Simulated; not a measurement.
**Mo_Al in AlN (P6_3mc), charge +2**

Wanted: the geometry of Mo_Al at charge +2 in AlN (P6_3mc), and the states that it brings. We take a cell of 72 host atoms with 1 Al taken out and 1 Mo put in.

Main program and level: unnamed code; plane-wave PAW DFT, r2SCAN; relaxation and single points of a defect supercell at fixed charge in a uniform background.

**1. The starting structure**

The cell holds 72 atoms: 35 Al, 36 N and 1 Mo. Its edges and angles: a = 9.320 Å, b = 9.320 Å, c = 9.956 Å, α = 90.0°, β = 90.0°, γ = 120.0°. It derives from AlN (space group P6_3mc). Nearest the centre at fractional (0.444, 0.556, 0.500): Mo34 at 0.00 Å, N11 at 1.89 Å, N43 at 1.89 Å, N35 at 1.89 Å, N40 at 1.90 Å, Al9 at 3.07 Å, Al13 at 3.07 Å, Al41 at 3.07 Å. The cell carries charge +2.

Structure file:

```xyz
72
Lattice="9.3196 0.0000 0.0000 -4.6598 8.0710 0.0000 0.0000 0.0000 9.9565" Properties=species:S:1:pos:R:3 pbc="T T T"
Al    1.5533    0.8968    2.4852
Al    0.0000    1.7936    4.9743
N     1.5533    0.8968    4.3848
N     0.0000    1.7936    1.8957
Al    1.5533    0.8968    7.4634
Al    0.0000    1.7936    9.9525
N     1.5533    0.8968    9.3631
N     0.0000    1.7936    6.8739
Al    0.0000    3.5871    2.4852
Al   -1.5533    4.4839    4.9743
N     0.0000    3.5871    4.3848
N    -1.5533    4.4839    1.8957
Al    0.0000    3.5871    7.4634
Al   -1.5533    4.4839    9.9525
N     0.0000    3.5871    9.3631
N    -1.5533    4.4839    6.8739
Al   -1.5533    6.2774    2.4852
Al   -3.1065    7.1742    4.9743
N    -1.5533    6.2774    4.3848
N    -3.1065    7.1742    1.8957
Al   -1.5533    6.2774    7.4634
Al   -3.1065    7.1742    9.9525
N    -1.5533    6.2774    9.3631
N    -3.1065    7.1742    6.8739
Al    4.6598    0.8968    2.4852
Al    3.1065    1.7936    4.9743
N     4.6598    0.8968    4.3848
N     3.1065    1.7936    1.8957
Al    4.6598    0.8968    7.4634
Al    3.1065    1.7936    9.9525
N     4.6598    0.8968    9.3631
N     3.1065    1.7936    6.8739
Al    3.1065    3.5871    2.4852
Mo    1.5533    4.4839    4.9743
N     3.1065    3.5871    4.3848
N     1.5533    4.4839    1.8957
Al    3.1065    3.5871    7.4634
Al    1.5533    4.4839    9.9525
N     3.1065    3.5871    9.3631
N     1.5533    4.4839    6.8739
Al    1.5533    6.2774    2.4852
Al    0.0000    7.1742    4.9743
N     1.5533    6.2774    4.3848
N     0.0000    7.1742    1.8957
Al    1.5533    6.2774    7.4634
Al    0.0000    7.1742    9.9525
N     1.5533    6.2774    9.3631
N     0.0000    7.1742    6.8739
Al    7.7663    0.8968    2.4852
Al    6.2130    1.7936    4.9743
N     7.7663    0.8968    4.3848
N     6.2130    1.7936    1.8957
Al    7.7663    0.8968    7.4634
Al    6.2130    1.7936    9.9525
N     7.7663    0.8968    9.3631
N     6.2130    1.7936    6.8739
Al    6.2130    3.5871    2.4852
Al    4.6598    4.4839    4.9743
N     6.2130    3.5871    4.3848
N     4.6598    4.4839    1.8957
Al    6.2130    3.5871    7.4634
Al    4.6598    4.4839    9.9525
N     6.2130    3.5871    9.3631
N     4.6598    4.4839    6.8739
Al    4.6598    6.2774    2.4852
Al    3.1065    7.1742    4.9743
N     4.6598    6.2774    4.3848
N     3.1065    7.1742    1.8957
Al    4.6598    6.2774    7.4634
Al    3.1065    7.1742    9.9525
N     4.6598    6.2774    9.3631
N     3.1065    7.1742    6.8739
```

Screening for the image-charge correction: ε∞ = (4.49, 4.49, 4.72), ε0 = (8.15, 8.15, 9.65), computed on the host (DFPT, PBEsol, on the r2SCAN cell), and a cell off the functional's own equilibrium shifts the ionic part.

The cell's shortest repeat is 9.3 Å.

The run is spin-polarised, with the moment locked to 1 μB.

**2. Relaxing the atoms, r2SCAN**

Random displacements of about 0.05 Å break the site symmetry at the start, so that the relaxation can reach a distorted minimum if there is one. Forces are taken at one point at (¼, ¼, ¼). The cell holds 2 electrons fewer than the neutral one, with a uniform background that keeps it neutral on the whole. The electron count is odd, so at least one spin is unpaired; this run locks the moment at 1 μB.

Contents of qp2_M1.relax/input.yaml:

```yaml
crystal:
  lattice:
    - [9.31956554, 9.0e-08, 0.0]
    - [-4.65978284, 8.07098046, 0.0]
    - [0.0, 0.0, 9.95647772]
  atoms:
    - { symbol: Al, position: [0.22222222, 0.11111111, 0.24960167] }
    - { symbol: Al, position: [0.11111111, 0.22222222, 0.49960167] }
    - { symbol: "N", position: [0.22222222, 0.11111111, 0.44039833] }
    - { symbol: "N", position: [0.11111111, 0.22222222, 0.19039833] }
    - { symbol: Al, position: [0.22222222, 0.11111111, 0.74960167] }
    - { symbol: Al, position: [0.11111111, 0.22222222, 0.99960167] }
    - { symbol: "N", position: [0.22222222, 0.11111111, 0.94039833] }
    - { symbol: "N", position: [0.11111111, 0.22222222, 0.69039833] }
    - { symbol: Al, position: [0.22222222, 0.44444444, 0.24960167] }
    - { symbol: Al, position: [0.11111111, 0.55555556, 0.49960167] }
    - { symbol: "N", position: [0.22222222, 0.44444444, 0.44039833] }
    - { symbol: "N", position: [0.11111111, 0.55555556, 0.19039833] }
    - { symbol: Al, position: [0.22222222, 0.44444444, 0.74960167] }
    - { symbol: Al, position: [0.11111111, 0.55555556, 0.99960167] }
    - { symbol: "N", position: [0.22222222, 0.44444444, 0.94039833] }
    - { symbol: "N", position: [0.11111111, 0.55555556, 0.69039833] }
    - { symbol: Al, position: [0.22222222, 0.77777778, 0.24960167] }
    - { symbol: Al, position: [0.11111111, 0.88888889, 0.49960167] }
    - { symbol: "N", position: [0.22222222, 0.77777778, 0.44039833] }
    - { symbol: "N", position: [0.11111111, 0.88888889, 0.19039833] }
    - { symbol: Al, position: [0.22222222, 0.77777778, 0.74960167] }
    - { symbol: Al, position: [0.11111111, 0.88888889, 0.99960167] }
    - { symbol: "N", position: [0.22222222, 0.77777778, 0.94039833] }
    - { symbol: "N", position: [0.11111111, 0.88888889, 0.69039833] }
    - { symbol: Al, position: [0.55555556, 0.11111111, 0.24960167] }
    - { symbol: Al, position: [0.44444444, 0.22222222, 0.49960167] }
    - { symbol: "N", position: [0.55555556, 0.11111111, 0.44039833] }
    - { symbol: "N", position: [0.44444444, 0.22222222, 0.19039833] }
    - { symbol: Al, position: [0.55555556, 0.11111111, 0.74960167] }
    - { symbol: Al, position: [0.44444444, 0.22222222, 0.99960167] }
    - { symbol: "N", position: [0.55555556, 0.11111111, 0.94039833] }
    - { symbol: "N", position: [0.44444444, 0.22222222, 0.69039833] }
    - { symbol: Al, position: [0.55555556, 0.44444444, 0.24960167] }
    - { symbol: Mo, position: [0.44444444, 0.55555556, 0.49960167], spin: 1.0 }
    - { symbol: "N", position: [0.55555556, 0.44444444, 0.44039833] }
    - { symbol: "N", position: [0.44444444, 0.55555556, 0.19039833] }
    - { symbol: Al, position: [0.55555556, 0.44444444, 0.74960167] }
    - { symbol: Al, position: [0.44444444, 0.55555556, 0.99960167] }
    - { symbol: "N", position: [0.55555556, 0.44444444, 0.94039833] }
    - { symbol: "N", position: [0.44444444, 0.55555556, 0.69039833] }
    - { symbol: Al, position: [0.55555556, 0.77777778, 0.24960167] }
    - { symbol: Al, position: [0.44444444, 0.88888889, 0.49960167] }
    - { symbol: "N", position: [0.55555556, 0.77777778, 0.44039833] }
    - { symbol: "N", position: [0.44444444, 0.88888889, 0.19039833] }
    - { symbol: Al, position: [0.55555556, 0.77777778, 0.74960167] }
    - { symbol: Al, position: [0.44444444, 0.88888889, 0.99960167] }
    - { symbol: "N", position: [0.55555556, 0.77777778, 0.94039833] }
    - { symbol: "N", position: [0.44444444, 0.88888889, 0.69039833] }
    - { symbol: Al, position: [0.88888889, 0.11111111, 0.24960167] }
    - { symbol: Al, position: [0.77777778, 0.22222222, 0.49960167] }
    - { symbol: "N", position: [0.88888889, 0.11111111, 0.44039833] }
    - { symbol: "N", position: [0.77777778, 0.22222222, 0.19039833] }
    - { symbol: Al, position: [0.88888889, 0.11111111, 0.74960167] }
    - { symbol: Al, position: [0.77777778, 0.22222222, 0.99960167] }
    - { symbol: "N", position: [0.88888889, 0.11111111, 0.94039833] }
    - { symbol: "N", position: [0.77777778, 0.22222222, 0.69039833] }
    - { symbol: Al, position: [0.88888889, 0.44444444, 0.24960167] }
    - { symbol: Al, position: [0.77777778, 0.55555556, 0.49960167] }
    - { symbol: "N", position: [0.88888889, 0.44444444, 0.44039833] }
    - { symbol: "N", position: [0.77777778, 0.55555556, 0.19039833] }
    - { symbol: Al, position: [0.88888889, 0.44444444, 0.74960167] }
    - { symbol: Al, position: [0.77777778, 0.55555556, 0.99960167] }
    - { symbol: "N", position: [0.88888889, 0.44444444, 0.94039833] }
    - { symbol: "N", position: [0.77777778, 0.55555556, 0.69039833] }
    - { symbol: Al, position: [0.88888889, 0.77777778, 0.24960167] }
    - { symbol: Al, position: [0.77777778, 0.88888889, 0.49960167] }
    - { symbol: "N", position: [0.88888889, 0.77777778, 0.44039833] }
    - { symbol: "N", position: [0.77777778, 0.88888889, 0.19039833] }
    - { symbol: Al, position: [0.88888889, 0.77777778, 0.74960167] }
    - { symbol: Al, position: [0.77777778, 0.88888889, 0.99960167] }
    - { symbol: "N", position: [0.88888889, 0.77777778, 0.94039833] }
    - { symbol: "N", position: [0.77777778, 0.88888889, 0.69039833] }
  host:
    repeats: [3, 3, 2]
    atoms:
      - { symbol: Al, position: [0.66666667, 0.33333333, 0.49920333] }
      - { symbol: Al, position: [0.33333333, 0.66666667, 0.99920333] }
      - { symbol: "N", position: [0.66666667, 0.33333333, 0.88079667] }
      - { symbol: "N", position: [0.33333333, 0.66666667, 0.38079667] }
total_charge: 2
basis:
  ecutwfc: 500
  xc_grid: 2
hamiltonian:
  xc: r2scan
  pseudopotentials: { kind: paw, paw: { folder: soft_1 } }
kpoints:
  mp_grid: { grid: [1, 1, 1], shift: [0.25, 0.25, 0.25] }
magnetization:
  spin_polarized: true
  initial_magnetization: 1
  spin_locking: { lock_magnetization: hard }
scf:
  occupations: { method: fixed }
  max_iter: 60
output:
  forces: true
  charged_corrections:
    epsilon: [4.49, 4.49, 4.72]
    static_epsilon: [8.15, 8.15, 9.65]
    defect_position: [0.444444, 0.555556, 0.499602]
relax:
  f_tol: 0.02
  max_steps: 80
  random_displacement: { amplitude: 0.05, seed: 2645 }
checkpoint:
  write: "../qp2_M1.relax.run"
  compress: false
  write_wavefunctions: true
  write_every: 100000
```

On the command line:

```bash
$ dft run input.yaml --threads 4 --pin off --max-ram 15073MiB --backend cpu --events-out ev --progress --plain --runs-dir out
```

Numbers of over 12 decimals in the logs are rounded to 6 here.

Log:

```text
[... repeated set-up lines and file paths are left out, and long positions are rounded to six places ...]
Warning: This run holds its total moment fixed (magnetization.spin_locking.lock_magnetization: hard) and mixes its density by anderson or broyden (scf.mixing.algorithm, typed or taken by auto). [...]
Engine: dft, aarch64-unknown-linux-gnu
Pseudopotentials: kind: paw
Pseudopotential: Al, paw, valence charge 3, recommended cutoff 500 eV (meta_gga), soft_1/Al.paw
Pseudopotential: N, paw, valence charge 5, recommended cutoff 500 eV (meta_gga), soft_1/N.paw
Pseudopotential: Mo, paw, valence charge 14, recommended cutoff 500 eV (meta_gga), soft_1/Mo.paw
Functional definition: r2SCAN
  parameter k0 = 0.174
  parameter k1 = 0.065
  parameter a1 = 4.9479
  exchange = r2scan_x(k0 = k0, k1 = k1, a1 = a1)
  correlation = r2scan_c
Crystal: 72 atoms, lattice volume = 748.907 Å³
Basis set: ecut = 500 eV, 18913 PW (Γ), exchange–correlation on 144×144×150 points (8 copies of the dense FFT grid, shifted against one another)
Bands: 221, of which v1, the nominal top of the filled ones, is band 149 counted from 1 (148 counted from 0)
Symmetry: 1 space group operations
k-points: 1
Non-local potential: Al, projectors of the file, l = 0: 2, l = 1: 2, l = 2: 1
Non-local potential: N, projectors of the file, l = 0: 2, l = 1: 2, l = 2: 1
Non-local potential: Mo, projectors of the file, l = 0: 3, l = 1: 2, l = 2: 2, l = 3: 1
PAW form: soft (Blöchl's): semilocal exchange-correlation on the pseudo side does not see the compensation charge
PAW frozen core: Al, regenerated for the run's functional (the file was generated under x = pbe(κ = 0.804, μ = 0.219515), c = pbe(β = 0.066725))
PAW frozen core: N, regenerated for the run's functional (the file was generated under x = pbe(κ = 0.804, μ = 0.219515), c = pbe(β = 0.066725))
PAW frozen core: Mo, regenerated for the run's functional (the file was generated under x = pbe(κ = 0.804, μ = 0.219515), c = pbe(β = 0.066725))
PAW one-centre angular grid: Al, 302 points (default); XC on 160 Gauss nodes
PAW one-centre angular grid: N, 302 points (default); XC on 160 Gauss nodes
PAW one-centre angular grid: Mo, 590 points (default); XC on 160 Gauss nodes
Initial density: superposition of atomic densities (chi_scale 0.1, normalization cell, long waves kept (reshape's long-wave potential 0.03 eV rms))
Starting moments: Σ|m| = 1 μB on 1 of 72 sites
Initial wavefunctions: pseudopotential atomic-orbital guess
Functional: x = r2scan, c = r2scan; τ floored in thin density (d = 2e-4 eV/Å³)
SCF iter   1: F=—  HF=-37910.582157 eV  |F-HF|=—  |Δ(HF+E_count)|=         —  Δρ=7.37e-2 (↑7.37e-2 ↓7.28e-2)  dr2=2.03e2  dr2_τ=5.36e0  dr2_m=2.13e-1  M=1.000 μB ∫|m|=1.074 μB  β_m=1.20  ethr=3.10e-3  ⟨swp⟩=6.0  Hψ=1586  notcnv=0  defer=134
preconditioner: auto → Resta (q_TF=auto, 2.339 Å⁻¹)  ε∞=3.3  [insulator: Δε(μ)=0.038 eV  Ē_g=15.115 eV  n_scr=162 (ndim 8)  ℏωp=23.1 eV  f_vac=0.000  ε∞_Penn≈3.3]
spin=Collinear: Resta preconditioning applied to the charge; magnetization (m = ρ↑ − ρ↓) channel mixes plain (no charge-response kernel on spin).
SCF iter   2: F=—  HF=-37868.976583 eV  |F-HF|=—  |Δ(HF+E_count)|=    4.16e1  Δρ=3.64e-2 (↑3.63e-2 ↓3.64e-2)  dr2=5.05e1  dr2_τ=5.23e-1  dr2_m=8.40e-3  M=1.000 μB ∫|m|=1.175 μB  β_m=1.20  ethr=3.10e-3  ⟨swp⟩=3.0  Hψ=768  notcnv=0  defer=140  κ⁻¹=1.0e0(r=1)
SCF iter   3: F=—  HF=-37863.715325 eV  |F-HF|=—  |Δ(HF+E_count)|=    5.26e0  Δρ=1.86e-2 (↑1.83e-2 ↓1.86e-2)  dr2=6.93e0  dr2_τ=6.73e-2  dr2_m=5.09e-3  M=1.000 μB ∫|m|=1.199 μB  β_m=1.20  ethr=3.10e-3  ⟨swp⟩=3.0  Hψ=759  notcnv=0  defer=141  κ⁻¹=5.6e-2(r=2)
SCF iter   4: F=—  HF=-37864.252842 eV  |F-HF|=—  |Δ(HF+E_count)|=   5.38e-1  Δρ=1.22e-2 (↑1.22e-2 ↓1.21e-2)  dr2=2.45e0  dr2_τ=3.61e-2  dr2_m=1.78e-3  M=1.000 μB ∫|m|=1.160 μB  β_m=1.20  ethr=2.33e-3  ⟨swp⟩=2.0  Hψ=464  notcnv=0  defer=140  κ⁻¹=1.2e-2(r=3)
SCF iter   5: F=—  HF=-37864.427888 eV  |F-HF|=—  |Δ(HF+E_count)|=   1.75e-1  Δρ=5.23e-3 (↑5.23e-3 ↓5.10e-3)  dr2=4.16e-1  dr2_τ=8.52e-3  dr2_m=7.22e-4  M=1.000 μB ∫|m|=1.146 μB  β_m=1.20  ethr=8.27e-4  ⟨swp⟩=2.0  Hψ=311  notcnv=0  defer=141  κ⁻¹=2.2e-3(r=4)
SCF iter   6: F=—  HF=-37864.462132 eV  |F-HF|=—  |Δ(HF+E_count)|=   3.42e-2  Δρ=1.40e-3 (↑1.40e-3 ↓1.32e-3)  dr2=3.06e-2  dr2_τ=4.09e-4  dr2_m=1.47e-4  M=1.000 μB ∫|m|=1.144 μB  β_m=1.20  ethr=1.40e-4  ⟨swp⟩=2.0  Hψ=606  notcnv=0  defer=141  κ⁻¹=2.3e-4(r=5)
SCF iter   7: F=—  HF=-37864.465681 eV  |F-HF|=—  |Δ(HF+E_count)|=   3.55e-3  Δρ=8.68e-4 (↑8.27e-4 ↓8.68e-4)  dr2=1.00e-2  dr2_τ=1.51e-4  dr2_m=1.30e-5  M=1.000 μB ∫|m|=1.146 μB  β_m=1.20  ethr=1.03e-5  ⟨swp⟩=3.0  Hψ=611  notcnv=0  defer=141  κ⁻¹=3.9e-5(r=6)
SCF iter   8: F=—  HF=-37864.468633 eV  |F-HF|=—  |Δ(HF+E_count)|=   2.95e-3  Δρ=4.05e-4 (↑4.05e-4 ↓2.61e-4)  dr2=1.14e-3  dr2_τ=5.21e-5  dr2_m=3.21e-4  M=1.000 μB ∫|m|=1.147 μB  β_m=1.20  ethr=3.38e-6  ⟨swp⟩=2.0  Hψ=607  notcnv=0  defer=141  κ⁻¹=4.9e-6(r=7)
SCF iter   9: F=—  HF=-37864.469110 eV  |F-HF|=—  |Δ(HF+E_count)|=   4.77e-4  Δρ=5.25e-4 (↑5.25e-4 ↓1.94e-4)  dr2=1.56e-3  dr2_τ=4.82e-5  dr2_m=3.31e-4  M=1.000 μB ∫|m|=1.147 μB  β_m=1.20  ethr=3.83e-7  ⟨swp⟩=2.0  Hψ=743  notcnv=0  defer=141  κ⁻¹=7.0e-7(r=8)
[...]
relax step   7: F+E_penalty+E_count = -37867.63657735 eV  Δ(F+E_penalty+E_count) = -1.690e-4 eV  max|allowed force component| = 1.280e-2 eV/Å  Δτ_max = 0.0020 Å  (8 SCF iters, accepted)
NSCF: frozen V_eff on 1 k-points
the band table was solved once a step of the walk had ended and its energy, with any forces and stress, was formed, with the checks that follow a solve (2357 applications of the Hamiltonian). They found nothing against the state; [...]
iter 1 solved again at ethr=1.18e-11 eV; its pass at ethr=3.10e-3 eV (dr2=3.49e-8 eV) is discarded
SCF iter   1: F=—  HF=-37867.636577 eV  |F-HF|=—  |Δ(HF+E_count)|=         —  Δρ=1.70e-6 (↑1.70e-6 ↓1.32e-6)  dr2=3.49e-8  dr2_τ=4.57e-10  dr2_m=8.53e-10  M=1.000 μB ∫|m|=1.156 μB  β_m=1.20  ethr=1.18e-11  ⟨swp⟩=1.0  Hψ=1234  notcnv=0
SCF iter   2: F=-37867.636577 eV  HF=-37867.636577 eV  |F-HF|=3.90e-9  |Δ(HF+E_count)|=   3.36e-9  Δρ=1.28e-6 (↑1.28e-6 ↓1.07e-6)  dr2=2.16e-8  dr2_τ=2.21e-10  dr2_m=1.62e-10  M=1.000 μB ∫|m|=1.156 μB  ethr=1.17e-11  ⟨swp⟩=3.0  Hψ=900  notcnv=0
SCF 8 converged in 2 iterations: F = -37867.636577 eV  dr2 = 2.16e-8
NSCF: frozen V_eff on 1 k-points
the band table was solved once a step of the walk had ended and its energy, with any forces and stress, was formed, with the checks that follow a solve (1560 applications of the Hamiltonian). They found nothing against the state; [...]
SCF converged after 2 iterations
Stability not checked: this state was not tested for a lower state beside it, because the mixer in use, unlike msr1, does not test its closes by its own steps (another_mixer; see scf.mixing.algorithm and scf.lower_state_search)
Magnetization: 1.0000 μB (149.0000 up, 148.0000 down)
Absolute magnetization: 1.1599 μB (∫|ρ↑−ρ↓|, with the PAW one-centre terms)
Spin contamination: 0.0062 ħ² per cell (⟨S²⟩ above its minimum at these occupations)
Per-site moments (μB) at R_I (Å): [(1.1452338542487883e-5, 0.775267), (-0.000133088, 0.768757), (-0.000158645, 0.771765), [... 69 left out ...]
Free energy (F): -37867.636577 eV
Harris-Foulkes:  -37867.636577 eV  (|F-HF|=3.90e-9)
Internal energy: -37867.636577 eV  (E = F + TS)
E sigma→0 (E₀):  -37867.636577 eV
Fermi energy:    8.765875 (↑ 8.765875, ↓ 6.969855) eV
--- Per-component energies (eV) ---
  E_band       = 202.779120
  E_kinetic    = 6047.807649
  E_local      = -9419.483194  (includes V_loc(G=0)·N_el)
  E_nonlocal   = 1705.758551
  E_hartree    = 3549.672978
  E_xc         = -3582.535597
  E_vxc        = -4429.507497  (∫ρ·V_xc dr)
  E_paw        = -24529.983106  (= ΣΔE_a)
  E_vpaw       = -1040.846962  (= ΣTr[D̂ρ^β])
  E_aug_tail   = 0.000500  (compensation charges beyond the density's cutoff)
  E_vtau       = 239.703750  (kinetic-family band-sum trace: ∫τ·v_τ [+ j·A + Jᵃ·Aᵃ] dr)
  E_ewald      = -11635.485040
  E_core_change = -3.389317  (= ΣΔE_core)
  E_smearing   = -0.000000  (= −TS)
  E_closure    = -0.000000  (closes the sum)
  E_deformation_potential = 35.018893  (in the stress; not in F)
  Σ components = -37867.636577   (vs F -37867.636577, Δ=0.00e0)
--- Forces (eV/Å), atoms counted from 1 ---
  atom   1  Al    -0.00085050     0.00010651     0.00008099
  atom   2  Al    -0.00222793    -0.00030819     0.00053975
  [... 6 atoms left out ...]
  atom   9  Al     0.00069395    -0.00021319     0.00028481
  [... 1 atom left out ...]
  atom  11  N      0.00069916    -0.00087209    -0.00128315
  [... 1 atom left out ...]
  atom  13  Al    -0.00435207    -0.00277589     0.00223153
  [... 20 atoms left out ...]
  atom  34  Mo    -0.00878444     0.00899080     0.01272174
  atom  35  N      0.00968429    -0.00649872    -0.00455848
  [... 1 atom left out ...]
  atom  37  Al     0.00356022    -0.00294659     0.00285917
  [... 2 atoms left out ...]
  atom  40  N      0.00084155    -0.00155559    -0.00767034
  atom  41  Al    -0.00056903    -0.00045947    -0.00148590
  [... 1 atom left out ...]
  atom  43  N     -0.00087737    -0.00373435    -0.00011456
  [... 1 atom left out ...]
  atom  45  Al     0.00076671     0.00439258     0.00481102
  [... 27 atoms left out ...]
  max |Σ_I F_I| component: 7.74e-3 eV/Å
--- Charged-cell corrections in eV (Makov–Payne, q = +2.000 e, ε = [8.150, 8.150, 9.650]) ---
  F (periodic)     = -37867.636577  (uncorrected; the corrections below are reported, never added to it)
  E_corr1          = +1.051110  (monopole, q²α_M/2ε̄L, of the cell on which ε is isotropic)
  F Makov-Payne    = -37866.585467  (F + E_corr1; no measured alignment; for a localised charge, not one spread in a band: unchecked)
  no potential alignment in this run, which stands beside a crystal: run the host's input off dft write-host-input, and read the two finished runs by dft place-levels (neither reads a slab, a wire or a sheet, whose cell leaves a vacuum)
--- Band table (eV) ---
  k-point 0 ↑: bands = ["-55.8981", "-29.4905", "-29.3837", "-29.3573", [... 213 left out ...] "18.0358", "18.0629", "18.1158", "18.1329"]
  k-point 0 ↓: bands = ["-55.2318", "-29.2098", "-28.4036", "-28.3749", [... 213 left out ...] "18.0402", "18.0698", "18.1238", "18.1410"]
--- Relaxed structure (7 steps of the walk, 6 accepted, 0 SCFs on fresh bases) ---
  F+E_penalty+E_count = -37867.63657735 eV   max|allowed force component| = 1.280e-2 eV/Å
  atoms:
    - { symbol: Al, position: [0.222160, 0.110936, 0.249131] }
    - { symbol: Al, position: [0.106789, 0.216517, 0.501331] }
    [... 6 atoms left out ...]
    - { symbol: Al, position: [0.218755, 0.443069, 0.241973] }
    [... 1 atom left out ...]
    - { symbol: N, position: [0.217911, 0.446101, 0.437787] }
    [... 1 atom left out ...]
    - { symbol: Al, position: [0.217614, 0.441510, 0.752818] }
    [... 20 atoms left out ...]
    - { symbol: Mo, position: [0.446857, 0.554086, 0.491098] }
    - { symbol: N, position: [0.559930, 0.440880, 0.441661] }
    [... 1 atom left out ...]
    - { symbol: Al, position: [0.559653, 0.441270, 0.753684] }
    [... 2 atoms left out ...]
    - { symbol: N, position: [0.446131, 0.554954, 0.687864] }
    - { symbol: Al, position: [0.557821, 0.782167, 0.242017] }
    [... 1 atom left out ...]
    - { symbol: N, position: [0.554827, 0.783092, 0.437901] }
    [... 1 atom left out ...]
    - { symbol: Al, position: [0.559477, 0.783378, 0.752839] }
    [... 27 atoms left out ...]
```

Run time: 4.6 min. Hardware: 4 threads of Arm Neoverse V1, shared host; peak memory 2.7 GiB; 18 min of CPU time.

(Part 1 of 2 ends here.)

[Logs are printed without paths, hosts, clocks, repeated set-up lines and the standing remarks that a program may print on its own settings, such as how far it seeks lower states.]

[Hosts, paths, dates, database ids (printed as entryN), source tags and the programs' standing remarks are cut or masked in the printed files.]

[A defect's name tells the site on which it was built; relaxed atoms can leave that site.]

[For some hosts the program warned that the k-mesh of the response run may be too coarse for force constants and the static dielectric constant; such warnings are not shown here.]
